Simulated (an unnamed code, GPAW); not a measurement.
## CuAgI2 (model structure): optical spectrum from first principles

Aim: the dielectric function of CuAgI2 (model structure), and the optical constants that follow from it. The structure is a model built here, which may or may not match a known phase. It was built so: 1 of the 2 Cu atoms of the cell replaced by Ag in the P4/nmm structure of CuI. The cell is first relaxed with the unnamed code.

Method: DFT, revPBE, plane-wave PAW (GPAW data sets), scalar-relativistic, RPA, optical limit, in GPAW 26.7.0.

## (1) Set-up

It takes space group P-4m2 (No. 115, tetragonal). The conventional cell has a = 4.178 Å, b = 4.178 Å, c = 6.693 Å, α = 90.00°, β = 90.00°, γ = 90.00°. I has 2 Ag at 2.71 Å and 2 Cu at 2.71 Å nearest. Ag has 4 I at 2.71 Å and 4 Cu at 2.95 Å nearest. Nearest to Cu lie 4 I at 2.71 Å and 4 Ag at 2.95 Å. 1 of the 2 Cu atoms of the cell replaced by Ag in the P4/nmm structure of CuI. Farther neighbours and most contacts between anions are not listed.

## (2) Relaxation

Spectra hang on bond lengths, so the cell is first brought to its minimum.

This step: DFT, revPBE, plane-wave PAW, default files, scalar-relativistic, relaxation (unnamed code).

File input.yaml:

```yaml
crystal:
  lattice:
    - [4.17849009, 0.0, 0.0]
    - [0.0, 4.17849009, 0.0]
    - [0.0, 0.0, 6.6928825]
  atoms:
    - { symbol: I, position: [0.0, 0.5, 0.74303436] }
    - { symbol: I, position: [0.5, 0.0, 0.25696564] }
    - { symbol: Ag, position: [0.0, 0.0, 0.0] }
    - { symbol: Cu, position: [0.5, 0.5, 0.0] }
kpoints:
  mp_grid: { grid: [6, 6, 4] }
scf:
  occupations: { method: fermi_dirac, width: 0.05 }
hamiltonian:
  xc: revpbe
output:
  forces: true
  stress: true
  write_density: true
  write_potential: true
  elf: true
  volumetric_format: npy
relax:
  f_tol: 0.02
  max_steps: 50
  cell: {}
```

The run is started by

```bash
> dft run input.yaml --threads 1 --pin off --max-ram 4096MiB --backend cpu --events-out ev --progress --plain --runs-dir out
```

Numbers of over 12 decimals in the logs are rounded to 6 here.

The log of the run:

```text
Engine: dft, aarch64-unknown-linux-gnu
Pseudopotentials: kind: paw
Pseudopotential: I, paw, valence charge 17, recommended cutoff 420 eV (normal), I.paw
Pseudopotential: Ag, paw, valence charge 19, recommended cutoff 420 eV (normal), Ag.paw
Pseudopotential: Cu, paw, valence charge 19, recommended cutoff 420 eV (normal), Cu.paw
Functional definition: revPBE
  parameter kappa = 1.245
  parameter beta = 0.066725
  exchange = pbe_x(kappa = kappa, mu = beta*pi^2/3)
  correlation = pbe_c(beta = beta)
Crystal: 4 atoms, lattice volume = 116.856 Å³
Basis set: ecut = 420 eV, 2263 PW (Γ), exchange–correlation on 60×60×90 points (8 copies of the dense FFT grid, shifted against one another)
Bands: 44, of which v1, the nominal top of the filled ones, is band 36 counted from 1 (35 counted from 0)
Symmetry: 8 space group operations
Space group: P-4m2 (ITA 115), of the structure as read, at distance tolerance 4.9e-5 Å
k-points: 30 of 144 (time reversal used)
Non-local potential: I, projectors of the file, l = 0: 2, l = 1: 2, l = 2: 2, l = 3: 2
Non-local potential: Ag, projectors of the file, l = 0: 3, l = 1: 2, l = 2: 2, l = 3: 1
Non-local potential: Cu, projectors of the file, l = 0: 3, l = 1: 2, l = 2: 3, l = 3: 1
PAW form: soft (Blöchl's): semilocal exchange-correlation on the pseudo side does not see the compensation charge
PAW frozen core: I, regenerated for the run's functional, and the local potential with it (the file was generated under x = pbe(κ = 0.804, μ = 0.219515), c = pbe(β = 0.066725))
PAW frozen core: Ag, regenerated for the run's functional, and the local potential with it (the file was generated under x = pbe(κ = 0.804, μ = 0.219515), c = pbe(β = 0.066725))
PAW frozen core: Cu, regenerated for the run's functional, and the local potential with it (the file was generated under x = pbe(κ = 0.804, μ = 0.219515), c = pbe(β = 0.066725))
PAW one-centre angular grid: I, 590 points (default); XC on 64 Gauss nodes
PAW one-centre angular grid: Ag, 590 points (default); XC on 64 Gauss nodes
PAW one-centre angular grid: Cu, 590 points (default); XC on 64 Gauss nodes
Initial density: superposition of atomic densities (neutral atoms: chi_scale 0, normalization atom), corrected by the library's trained network
Initial wavefunctions: pseudopotential atomic-orbital guess
Functional: x = revpbe(κ = 1.245, μ = 0.219515), c = pbe(β = 0.066725)
SCF iter   1: F=—  HF=-29264.294029 eV  |F-HF|=—  |Δ(HF+E_count)|=         —  Δρ=3.20e-3  dr2=7.86e-3  ethr=1.77e-3  ⟨swp⟩=8.7  Hψ=6055  notcnv=0  defer=8
preconditioner: auto → Resta (q_TF=auto, 2.517 Å⁻¹)  ε∞=5.5  [insulator: Δε(μ)=1.673 eV  Ē_g=9.761 eV  σ=0.050 eV  W_gap=1.00  n_scr=36 (ndim 8)  ℏωp=20.6 eV  f_vac=0.219  D(μ)=0.00/eV (n_scr^D=0)  ε∞_Penn≈5.5]
SCF iter   2: F=—  HF=-29264.294830 eV  |F-HF|=—  |Δ(HF+E_count)|=   8.01e-4  Δρ=2.24e-3  dr2=3.93e-3  ethr=1.09e-5  ⟨swp⟩=2.0  Hψ=2784  notcnv=0  defer=72
SCF iter   3: F=—  HF=-29264.294135 eV  |F-HF|=—  |Δ(HF+E_count)|=   6.95e-4  Δρ=8.83e-4  dr2=6.00e-4  ethr=5.46e-6  ⟨swp⟩=2.0  Hψ=2359  notcnv=0  defer=72
SCF iter   4: F=—  HF=-29264.294403 eV  |F-HF|=—  |Δ(HF+E_count)|=   2.68e-4  Δρ=3.77e-4  dr2=1.73e-4  ethr=8.33e-7  ⟨swp⟩=2.0  Hψ=1596  notcnv=0  defer=72
SCF iter   5: F=—  HF=-29264.294577 eV  |F-HF|=—  |Δ(HF+E_count)|=   1.73e-4  Δρ=8.35e-5  dr2=1.83e-5  ethr=2.41e-7  ⟨swp⟩=2.0  Hψ=1768  notcnv=0  defer=72
SCF iter   6: F=—  HF=-29264.294616 eV  |F-HF|=—  |Δ(HF+E_count)|=   3.90e-5  Δρ=3.21e-5  dr2=2.47e-6  ethr=2.54e-8  ⟨swp⟩=2.0  Hψ=1774  notcnv=0  defer=72
SCF iter   7: F=—  HF=-29264.294621 eV  |F-HF|=—  |Δ(HF+E_count)|=   5.33e-6  Δρ=1.05e-5  dr2=1.56e-7  ethr=3.43e-9  ⟨swp⟩=2.1  Hψ=1776  notcnv=0  defer=72
SCF iter   8: F=-29264.294622 eV  HF=-29264.294622 eV  |F-HF|=6.09e-8  |Δ(HF+E_count)|=   8.08e-7  Δρ=2.77e-6  dr2=7.39e-9  ethr=1.39e-10  ⟨swp⟩=9.7  Hψ=8405  notcnv=0
SCF 1 converged in 8 iterations: F = -29264.294622 eV  dr2 = 7.39e-9
  greatest PAW one-centre occupation: 1.000 electrons in one spin orbital (limit 2), on the Cu atom at site 3 (counted from 0), in its partial waves of l = 0
relax step   1: F+E_penalty+E_count = -29264.29462217 eV  Δ(F+E_penalty+E_count) = +0.000e0 eV  max|allowed force component| = 1.143e0 eV/Å  Δτ_max = 0.0000 Å  P = +6.413 GPa  Ω = 116.856 Å³  (8 SCF iters, dr2 threshold 1.00e-7 eV, accepted)
Crystal: 4 atoms, lattice volume = 133.318 Å³
Basis set: ecut = 420 eV, 2663 PW (Γ), exchange–correlation on 60×60×90 points (8 copies of the dense FFT grid, shifted against one another)
Initial density: handed on by an earlier stage of this run
Initial wavefunctions: those handed on with the density
iter 1 solved again at ethr=1.47e-4 eV; its pass at ethr=3.10e-3 eV (dr2=1.06e-1 eV) is discarded
SCF iter   1: F=—  HF=-29264.567114 eV  |F-HF|=—  |Δ(HF+E_count)|=         —  Δρ=8.71e-3  dr2=1.08e-1  ethr=1.47e-4  ⟨swp⟩=1.9  Hψ=8016  notcnv=0
preconditioner: auto → Resta (q_TF=auto, 2.462 Å⁻¹)  ε∞=5.6  [insulator: Δε(μ)=1.383 eV  Ē_g=8.992 eV  σ=0.050 eV  W_gap=1.00  n_scr=36 (ndim 8)  ℏωp=19.3 eV  f_vac=0.236  D(μ)=0.00/eV (n_scr^D=0)  ε∞_Penn≈5.6]
SCF iter   2: F=—  HF=-29264.547097 eV  |F-HF|=—  |Δ(HF+E_count)|=   2.00e-2  Δρ=4.03e-3  dr2=3.39e-2  ethr=1.47e-4  ⟨swp⟩=2.7  Hψ=1902  notcnv=0
SCF iter   3: F=—  HF=-29264.548852 eV  |F-HF|=—  |Δ(HF+E_count)|=   1.76e-3  Δρ=6.59e-3  dr2=3.30e-2  ethr=4.70e-5  ⟨swp⟩=2.6  Hψ=2629  notcnv=0
SCF iter   4: F=—  HF=-29264.540636 eV  |F-HF|=—  |Δ(HF+E_count)|=   8.22e-3  Δρ=7.75e-4  dr2=9.56e-4  ethr=4.58e-5  ⟨swp⟩=2.0  Hψ=2766  notcnv=0  defer=63
SCF iter   5: F=—  HF=-29264.540859 eV  |F-HF|=—  |Δ(HF+E_count)|=   2.23e-4  Δρ=3.14e-4  dr2=2.31e-4  ethr=1.33e-6  ⟨swp⟩=2.5  Hψ=1834  notcnv=0  defer=63
SCF iter   6: F=—  HF=-29264.540969 eV  |F-HF|=—  |Δ(HF+E_count)|=   1.10e-4  Δρ=1.43e-4  dr2=3.54e-5  ethr=3.21e-7  ⟨swp⟩=2.0  Hψ=1759  notcnv=0  defer=63
SCF iter   7: F=—  HF=-29264.541028 eV  |F-HF|=—  |Δ(HF+E_count)|=   5.91e-5  Δρ=4.24e-5  dr2=2.59e-6  ethr=4.92e-8  ⟨swp⟩=2.0  Hψ=1775  notcnv=0  defer=63
SCF iter   8: F=—  HF=-29264.541039 eV  |F-HF|=—  |Δ(HF+E_count)|=   1.06e-5  Δρ=2.61e-5  dr2=6.91e-7  ethr=3.59e-9  ⟨swp⟩=2.1  Hψ=1865  notcnv=0  defer=63
SCF iter   9: F=-29264.541040 eV  HF=-29264.541040 eV  |F-HF|=9.38e-8  |Δ(HF+E_count)|=   1.24e-6  Δρ=2.93e-6  dr2=1.74e-8  ethr=5.56e-10  ⟨swp⟩=9.2  Hψ=8914  notcnv=0
SCF 2 converged in 9 iterations: F = -29264.541040 eV  dr2 = 1.74e-8
[...]
relax step  12: F+E_penalty+E_count = -29264.68466145 eV  Δ(F+E_penalty+E_count) = +5.110e-5 eV  max|allowed force component| = 4.047e-4 eV/Å  Δτ_max = 0.0029 Å  P = +0.001 GPa  Ω = 163.145 Å³  energy of the carried Pulay correction = -3.185e-3 eV  (10 SCF iters, accepted)
relax step  13: F+E_penalty+E_count = -29264.68844217 eV  Δ(F+E_penalty+E_count) = -3.781e-3 eV  max|allowed force component| = 7.839e-4 eV/Å  Δτ_max = 0.0000 Å  P = +0.027 GPa  Ω = 163.145 Å³  stress off target by 8.97e-2 GPa  SCF on the basis re-selected at this cell (its energy is not comparable with the rows above)  (12 SCF iters)
relax step  14: F+E_penalty+E_count = -29264.68943745 eV  Δ(F+E_penalty+E_count) = -9.953e-4 eV  max|allowed force component| = 1.936e-3 eV/Å  Δτ_max = 0.0239 Å  P = +0.019 GPa  Ω = 165.928 Å³  energy of the carried Pulay correction = -5.357e-4 eV  (9 SCF iters, dr2 threshold 2.01e-8 eV, accepted)
relax step  15: F+E_penalty+E_count = -29264.69049705 eV  Δ(F+E_penalty+E_count) = -1.060e-3 eV  max|allowed force component| = 1.735e-2 eV/Å  Δτ_max = 0.0526 Å  P = +0.065 GPa  Ω = 171.945 Å³  energy of the carried Pulay correction = -1.696e-3 eV  (9 SCF iters, dr2 threshold 1.10e-8 eV, accepted)
relax step  16: F+E_penalty+E_count = -29264.68967022 eV  Δ(F+E_penalty+E_count) = +8.268e-4 eV  max|allowed force component| = 6.243e-3 eV/Å  Δτ_max = 0.0457 Å  P = +0.009 GPa  Ω = 178.156 Å³  energy of the carried Pulay correction = -2.893e-3 eV  (9 SCF iters, dr2 threshold 2.35e-8 eV, accepted)
relax step  17: F+E_penalty+E_count = -29264.69047393 eV  Δ(F+E_penalty+E_count) = -8.037e-4 eV  max|allowed force component| = 1.033e-2 eV/Å  Δτ_max = 0.0254 Å  P = -0.018 GPa  Ω = 175.138 Å³  energy of the carried Pulay correction = -2.311e-3 eV  (11 SCF iters, accepted)
relax step  18: F+E_penalty+E_count = -29264.69040326 eV  Δ(F+E_penalty+E_count) = +7.067e-5 eV  max|allowed force component| = 2.299e-3 eV/Å  Δτ_max = 0.0068 Å  P = +0.010 GPa  Ω = 175.792 Å³  energy of the carried Pulay correction = -2.437e-3 eV  (10 SCF iters, accepted)
iter 1 solved again at ethr=2.57e-6 eV; its pass at ethr=3.10e-3 eV (dr2=1.85e-3 eV) is discarded
SCF iter   1: F=—  HF=-29264.653819 eV  |F-HF|=—  |Δ(HF+E_count)|=         —  Δρ=1.01e-3  dr2=7.72e-4  ethr=2.57e-6  ⟨swp⟩=3.0  Hψ=8876  notcnv=0
preconditioner: auto → Resta (q_TF=auto, 2.351 Å⁻¹)  ε∞=4.7  [insulator: Δε(μ)=1.723 eV  Ē_g=8.684 eV  σ=0.050 eV  W_gap=1.00  n_scr=38 (ndim 8)  ℏωp=16.8 eV  f_vac=0.401  D(μ)=0.00/eV (n_scr^D=0)  ε∞_Penn≈4.7  vacuum switching on, ρ_ref=5.5e-3 e/Å³]
SCF iter   2: F=—  HF=-29264.680340 eV  |F-HF|=—  |Δ(HF+E_count)|=   2.65e-2  Δρ=5.02e-4  dr2=4.75e-5  ethr=1.07e-6  ⟨swp⟩=3.2  Hψ=2208  notcnv=0
SCF iter   3: F=—  HF=-29264.688765 eV  |F-HF|=—  |Δ(HF+E_count)|=   8.42e-3  Δρ=2.04e-4  dr2=1.01e-4  ethr=6.60e-8  ⟨swp⟩=4.4  Hψ=3218  notcnv=0
SCF iter   4: F=—  HF=-29264.689405 eV  |F-HF|=—  |Δ(HF+E_count)|=   6.40e-4  Δρ=1.74e-4  dr2=5.96e-5  ethr=6.60e-8  ⟨swp⟩=2.0  Hψ=1607  notcnv=0
SCF iter   5: F=—  HF=-29264.691374 eV  |F-HF|=—  |Δ(HF+E_count)|=   1.97e-3  Δρ=9.21e-5  dr2=7.56e-6  ethr=6.60e-8  ⟨swp⟩=2.9  Hψ=2284  notcnv=0
SCF iter   6: F=—  HF=-29264.692143 eV  |F-HF|=—  |Δ(HF+E_count)|=   7.70e-4  Δρ=3.43e-5  dr2=4.04e-6  ethr=1.05e-8  ⟨swp⟩=3.0  Hψ=2515  notcnv=0
SCF iter   7: F=—  HF=-29264.692380 eV  |F-HF|=—  |Δ(HF+E_count)|=   2.37e-4  Δρ=1.24e-5  dr2=1.35e-6  ethr=5.61e-9  ⟨swp⟩=2.2  Hψ=2091  notcnv=0
SCF iter   8: F=—  HF=-29264.692380 eV  |F-HF|=—  |Δ(HF+E_count)|=   5.26e-7  Δρ=2.35e-6  dr2=3.48e-8  ethr=1.87e-9  ⟨swp⟩=2.0  Hψ=1793  notcnv=0
SCF iter   9: F=—  HF=-29264.692380 eV  |F-HF|=—  |Δ(HF+E_count)|=   4.40e-9  Δρ=6.61e-7  dr2=1.32e-9  ethr=4.84e-11  ⟨swp⟩=2.0  Hψ=1856  notcnv=0
SCF iter  10: F=—  HF=-29264.692380 eV  |F-HF|=—  |Δ(HF+E_count)|=   5.62e-9  Δρ=1.50e-7  dr2=4.95e-11  ethr=1.83e-12  ⟨swp⟩=2.8  Hψ=1964  notcnv=0
SCF iter  11: F=-29264.692380 eV  HF=-29264.692380 eV  |F-HF|=2.55e-11  |Δ(HF+E_count)|=  4.22e-10  Δρ=6.23e-8  dr2=9.54e-12  ethr=1.00e-12  ⟨swp⟩=8.0  Hψ=6765  notcnv=0
SCF 19 converged in 11 iterations: F = -29264.692380 eV  dr2 = 9.54e-12
relax step  19: F+E_penalty+E_count = -29264.69238018 eV  Δ(F+E_penalty+E_count) = -1.977e-3 eV  max|allowed force component| = 2.031e-3 eV/Å  Δτ_max = 0.0000 Å  P = +0.008 GPa  Ω = 175.792 Å³  stress off target by 2.23e-2 GPa  SCF on the basis re-selected at this cell (its energy is not comparable with the rows above)  (11 SCF iters)
basis re-selected at this cell: Δ(F+E_penalty+E_count) = -1.977e-3 eV, ΔP = -0.002 GPa vs the last step (what re-selecting the basis moved, of the pressure what is left beyond the Pulay correction that the steps carried, after the strain that the cell walked since its last selection, with what the two solves' SCF thresholds leave and, on support functions, any second-order correction that the steps lacked; it is no m [...]
WARN: The input density's exchange-correlation potential varies sharply where the density is thin. Do not read a vacuum level from v_tot or v_xc, or from such a field of the output density. On a cell that repeats whose density bears no net charge and no dipole along the vacuum's axis use v_es (v_loc + v_h of the components); under efield.dipole_correction with no amplitude use v_es + v_field, which holds any external [...]
SCF converged after 11 iterations
Free energy (F): -29264.692380 eV
Harris-Foulkes:  -29264.692380 eV  (|F-HF|=2.55e-11)
Internal energy: -29264.692380 eV  (E = F + TS)
E sigma→0 (E₀):  -29264.692380 eV
Fermi energy:    4.568834 eV
--- Per-component energies (eV) ---
  E_band       = -1901.137752
  E_kinetic    = 1203.830436
  E_local      = -21017.328964  (includes V_loc(G=0)·N_el)
  E_nonlocal   = 306.715309
  E_hartree    = 9967.330933
  E_xc         = -526.188701
  E_vxc        = -600.513557  (∫ρ·V_xc dr)
  E_paw        = -15238.175373  (= ΣΔE_a)
  E_vpaw       = -1728.503327  (= ΣTr[D̂ρ^β])
  E_aug_tail   = 0.000592  (compensation charges beyond the density's cutoff)
  E_ewald      = -3960.679696
  E_core_change = -0.196916  (= ΣΔE_core)
  E_smearing   = -0.000000  (= −TS)
  E_closure    = -0.000000  (closes the sum)
  Σ components = -29264.692380   (vs F -29264.692380, Δ=0.00e0)
--- Forces (eV/Å), atoms counted from 1 ---
  atom   1  I     -0.00000000    -0.00000000    -0.00203129
  atom   2  I     -0.00000000    -0.00000000     0.00203129
  atom   3  Ag    -0.00000000    -0.00000000    -0.00000000
  atom   4  Cu     0.00000000     0.00000000     0.00000000
  max |Σ_I F_I| component: 1.08e-17 eV/Å
--- Stress (GPa, compression-positive) ---
        0.001312       0.000000      -0.000000
        0.000000       0.001312      -0.000000
       -0.000000      -0.000000       0.022260
  P = ⅓ Tr σ = 0.0083 GPa (0.083 kbar)
--- Band table (eV; the first three rows and the last of 30) ---
  k-point 0: bands = [... 32 lower, 2.8032, 3.1020, 3.5708, 3.5708, 5.4195, 7.0906, 7.4453, 9.0103, ... 4 higher]
  k-point 1: bands = [... 32 lower, 2.8032, 3.0696, 3.5675, 3.5675, 5.5805, 7.1009, 7.3903, 8.9877, ... 4 higher]
  k-point 2: bands = [... 32 lower, 2.8032, 3.0404, 3.5641, 3.5641, 5.7595, 7.1220, 7.2990, 8.9088, ... 4 higher]
  k-point 29: bands = [... 32 lower, 2.6621, 2.7376, 2.8663, 2.9529, 7.0067, 7.5705, 7.6279, 7.6279, ... 4 higher]
--- Relaxed structure (16 steps of the walk, 16 accepted, 3 SCFs on fresh bases) ---
  F+E_penalty+E_count = -29264.69238018 eV   max|allowed force component| = 2.031e-3 eV/Å   (the final SCF, on the basis selected at the relaxed cell)
  cell:  # Å, volume = 175.7918 Å³
    - [4.435473, 0.0, 0]
    - [0.0, 4.435473, 0.0]
    - [0, 0.0, 8.935497]
  atoms:
    - { symbol: I, position: [0, 0.5, 0.801756] }
    - { symbol: I, position: [0.5, 0.0, 0.198244] }
    - { symbol: Ag, position: [0, 0.0, 0.0] }
    - { symbol: Cu, position: [0.5, 0.5, 0.0] }
```

Wall time 5.8 min (1 thread of Arm Neoverse V2, shared host); peak memory 0.54 GiB.

Step by step:

```tsv
step	energy less that of the first step (eV)	largest force component (eV/Å)	pressure (GPa)	volume (Å³)
1	0.0000	1.1433	6.41	116.86
2	-0.2464	0.6096	-1.05	133.32
3	-0.3473	0.1376	-0.09	141.12
4	-0.3591	0.0772	0.25	146.92
5	-0.3609	0.0332	0.09	147.62
6	-0.3620	0.0010	-0.01	148.06
7*	-0.3743	0.0022	0.16	148.06
8	-0.3819	0.0001	0.10	152.84
9	-0.3887	0.0114	0.08	158.87
10	-0.3892	0.0178	0.03	164.60
11	-0.3901	0.0011	0.00	162.82
12	-0.3900	0.0004	0.00	163.15
13*	-0.3938	0.0008	0.03	163.15
14	-0.3948	0.0019	0.02	165.93
15	-0.3959	0.0174	0.06	171.94
16	-0.3950	0.0062	0.01	178.16
17	-0.3959	0.0103	-0.02	175.14
18	-0.3958	0.0023	0.01	175.79
19*	-0.3978	0.0020	0.01	175.79
```

Relaxation steps marked * repeat the geometry before them on a plane-wave basis chosen anew for their cell, so energy and pressure can jump there.

Forces are held to the 8 operations that the run works with; a distortion that breaks them can't arise in this run.

```tsv
cell as run	before	after	change
a (Å)	4.178	4.435	+6.2 %
b (Å)	4.178	4.435	+6.2 %
c (Å)	6.693	8.935	+33.5 %
volume (Å³/atom)	29.21	43.95	+50.4 %
```

The atoms that moved most (Å, as changes of fractional coordinates times the final cell):

```tsv
atom	dx	dy	dz	length
I2	0.000	0.000	-0.525	0.525
I1	0.000	0.000	0.525	0.525
```

Final coordinates:

```xyz
4
Lattice="4.4355 0.0000 0.0000 0.0000 4.4355 0.0000 0.0000 0.0000 8.9355" Properties=species:S:1:pos:R:3 pbc="T T T"
I     0.0000    2.2177    7.1641
I     2.2177    0.0000    1.7714
Ag    0.0000    0.0000    0.0000
Cu    2.2177    2.2177    0.0000
```

The relaxation ends with a largest force component of 0.0020 eV/Å and a pressure of 0.01 GPa.

(Part 1 of 2 ends here.)

[Machine, clock and banner lines and Python warnings are left out of the logs.]

[Logs are printed without paths, hosts, clocks, repeated set-up lines and the standing remarks that a program may print on its own settings, such as how far it seeks lower states.]

[Hosts, paths, dates, database ids (printed as entryN), source tags and the programs' standing remarks are cut or masked in the printed files.]
